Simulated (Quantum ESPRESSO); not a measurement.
## Collinear magnetic orders of NaNiO2 with Quantum ESPRESSO: run 1, typed as ferro +

Quantum ESPRESSO 7.5; PBE with U = 6 eV on Ni d (ortho-atomic projectors); plane waves with GBRV 1.5 PBE potentials, no spin-orbit coupling.

The signs are those of the starting moments on the seeded atoms, the atoms that are given a moment.

pw.in reads:

```
&CONTROL
  calculation = 'scf'
  prefix = 'pwscf'
  outdir = './tmp'
  pseudo_dir = './pseudo'
  disk_io = 'nowf'
/
&SYSTEM
  ibrav = 0
  celldm(1) = 8
  nat = 4
  ntyp = 3
  ecutwfc = 40
  ecutrho = 280
  nbnd = 29
  occupations = 'smearing'
  smearing = 'fd'
  degauss = 0.00367493
  nspin = 2
  starting_magnetization(1) = 0
  starting_magnetization(2) = 0.1111
  starting_magnetization(3) = 0
/
&ELECTRONS
  conv_thr = 8d-09
  electron_maxstep = 150
  mixing_beta = 0.3
/
ATOMIC_SPECIES
Na     22.9898 na_pbe_v1.5.uspp.F.UPF
Ni     58.6934 ni_pbe_v1.4.uspp.F.UPF
O      15.9990 o_pbe_v1.2.uspp.F.UPF
CELL_PARAMETERS alat
   0.6295150152660   -0.3377885447769    0.0000000000000
   0.6295150152660    0.3377885447769    0.0000000000000
  -0.4624299811257    0.0000000000000    1.2368251669807
ATOMIC_POSITIONS crystal
Na      0.5000000000    0.5000000000    0.5000000000
Ni      0.0000000000    0.0000000000    0.0000000000
O       0.2780000000    0.2780000000    0.7950000000
O       0.7220000000    0.7220000000    0.2050000000
K_POINTS automatic
12 12 6 0 0 0
HUBBARD {ortho-atomic}
U Ni-3d 6.0000
```

Command:

```sh
$ OMP_NUM_THREADS=1 mpirun -n 4 pw.x -nk 4 -in pw.in > pw.out
```

**Question.** What does this run give for the spin moment in the atom's sphere?

The site moments add up to 0.98 μB, near the cell's 1.00 μB; the rest lies between the atoms. Symmetry leaves 3 kinds of site among the 4 atoms, and equivalent atoms carry values of equal size.

Spin density in the ac plane of the conventional cell at fractional y = 0.000, with atoms of Na and Ni and O within 0.2 Å of it.

Valence density in the ac plane of the conventional cell at fractional y = 0.000, with atoms of Na and Ni and O within 0.2 Å of it. It is the smooth field of the valence electrons, not physical close to the nuclei.

Spin moment in the atom's sphere by atom:

```
atom  spin moment in the atom's sphere (μB)
 Na1                                   0.00
 Ni2                                   1.17
  O3                                  -0.10
  O4                                  -0.10
```

Numbers from this step:

```
magnetization          : 1 μB
absolute magnetization : 1.54 μB
final state            : ferromagnetic
```

Ten even steps from '0' (-0.2 e/Å³) to '9' (3.2 e/Å³), each cell a mean:
```
840000000000004
100000000000000
000000000000000
000000000000000
000000000000000
000000000000000
000000000000000
000000000000000
000000000000000
000000000000000
000000000000000
000000000000000
000000000000000
210000000000013
920000000000019
```
Columns run along a (5.3 Å), rows up along c (5.6 Å), edges of the conventional cell, whose origin can differ from the input's. Atoms in or near the plane, at fractional coordinates: Na at (0.50, 0.50), Ni at (0.00, 0.00), O at (0.28, 0.80), O at (0.72, 0.20).

Ten steps, logarithmic in the rise over the least value, from '0' (0 e/Å³) to '9' (37 e/Å³), each cell a mean:
```
951122110000169
421344210000135
113565310000011
013564200000000
012432000000000
001110133200000
000000477400000
000001698300000
000001564100000
000000110012210
000000000245420
000000001466420
221000002455311
763100001333125
983100001111149
```
Columns run along a (5.3 Å), rows up along c (5.6 Å), edges of the conventional cell, whose origin can differ from the input's. Atoms in or near the plane, at fractional coordinates: Na at (0.50, 0.50), Ni at (0.00, 0.00), O at (0.28, 0.80), O at (0.72, 0.20).

Wall times in the study that this comes from, which may hold more runs than are used here (Quantum ESPRESSO's pw.x, PBE+U, spin-polarised, NaNiO2, cutoff 544.2 eV), all on 4 MPI ranks of Arm Neoverse N1, shared host:

| run | atoms | k-mesh | wall time |
| --- | --- | --- | --- |
| SCF | 4 | 12×12×6 | 3.5 min |
| SCF (stopped at its time limit) | 8 | 12×6×6 | 41 min |
| SCF | 8 | 12×12×3 | 9.6 min |
| SCF | 8 | 6×12×6 | 17 min |
| SCF | 8 | 11×11×11 | 44 min |
| SCF (stopped at its time limit) | 8 | 11×6×5 | 46 min |

[Logs and program files are shortened in this print: banners, set-up blocks, solver, clock and traceback lines can be left out without a mark of their own.]

[Logs are printed without paths, hosts, clocks, repeated set-up lines and the standing remarks that a program may print on its own settings, such as how far it seeks lower states.]

[Hosts, paths, dates, database ids (printed as entryN), source tags and the programs' standing remarks are cut or masked in the printed files.]

[Where a cell is said to come from a database of computed structures, the database is the Materials Project.]
